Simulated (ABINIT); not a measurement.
PbI2 (P-3m1), treated twice.

Symmetry: P-3m1, No. 164, trigonal system. The conventional cell has a = 4.555 Å, b = 4.555 Å, c = 6.977 Å, α = 90.00°, β = 90.00°, γ = 120.00°. Nearest to Pb lie 6 I at 3.21 Å. I has 3 Pb at 3.21 Å nearest. Farther neighbours and most contacts between anions are not listed.

```xyz
3
Lattice="4.5550 0.0000 0.0000 -2.2775 3.9447 0.0000 0.0000 0.0000 6.9770" Properties=species:S:1:pos:R:3 pbc="T T T"
Pb    0.0000    0.0000    0.0000
I     0.0000    2.6298    1.8489
I     2.2775    1.3149    5.1281
```

The cell and positions come from the Crystallography Open Database and are kept as given unless a step says otherwise. Spin-orbit coupling is left out unless a run names it.

The first (ABINIT, G0W0 on PBE, norm-conserving files, 3×3×2 mesh, 152 bands, screening to 106.1 eV, Godby-Needs plasmon pole) moved the gap on the mesh from 2.23 eV to 3.01 eV.

**Question.** What gap does the second give (ABINIT, evGW on PBE, norm-conserving files, 3×3×2 mesh, 152 bands, screening to 106.1 eV, Godby-Needs plasmon pole, carried to self-consistency)?

3.34 eV, that is +0.33 eV from the first. Updating W too weakens the screening and widens the gap further.

The 3×3×2 mesh is coarse for this cell, which bears on the long-range parts of exchange and screening.

Where an edge is built on 6p states of lead, bismuth or thallium, scalar-relativistic gaps usually stand too wide, by a few tenths to over one eV.

Wall times in the study that this comes from, which may hold more runs than are used here (ABINIT, PBE, PbI2, 3 atoms, cutoff 34 Ha), all on 4 MPI ranks of Arm Neoverse V2, shared host:

| run | k-mesh | bands | screening cutoff | frequencies | runs | wall time |
| --- | --- | --- | --- | --- | --- | --- |
| SCF | 3×3×4 | – | – | – | 1 | 44 s |
| states at fixed density | 3×3×2 | 166 | – | – | 1 | 89 s |
| screening | 3×3×2 | 152 | 3.9 Ha | plasmon pole | 1 | 69 s |
| G0W0 self-energy | 3×3×2 | 152 | 3.9 Ha | plasmon pole | 1 | 14 s |
| screening, one cycle | 3×3×2 | 152 | 3.9 Ha | plasmon pole | 6 | 31 to 40 s each |
| evGW self-energy, one cycle | 3×3×2 | 152 | 3.9 Ha | plasmon pole | 3 | 88 to 89 s each |

Each time is that of one step. Some steps read the files of earlier runs, which need not all be listed here.

[Paths, hosts, dates, memory and timing lines, banners, echoed tables and standing remarks are left out of the program output.]

[Logs are printed without paths, hosts, clocks, repeated set-up lines and the standing remarks that a program may print on its own settings, such as how far it seeks lower states.]

[Runs of the session that timed out or met a known fault of the program may be left out.]

[Hosts, paths, dates, database ids (printed as entryN), source tags and the programs' standing remarks are cut or masked in the printed files.]

[G0W0 gaps are taken among the corrected bands and points alone; a level outside them can change the order at an edge.]

[Where the unnamed code stands beside ABINIT at settings called matched, ABINIT's density can come from a denser mesh and the files from another edition; pairs whose starting gaps differed by over 0.03 eV were left out, so agreement reads better than it is.]
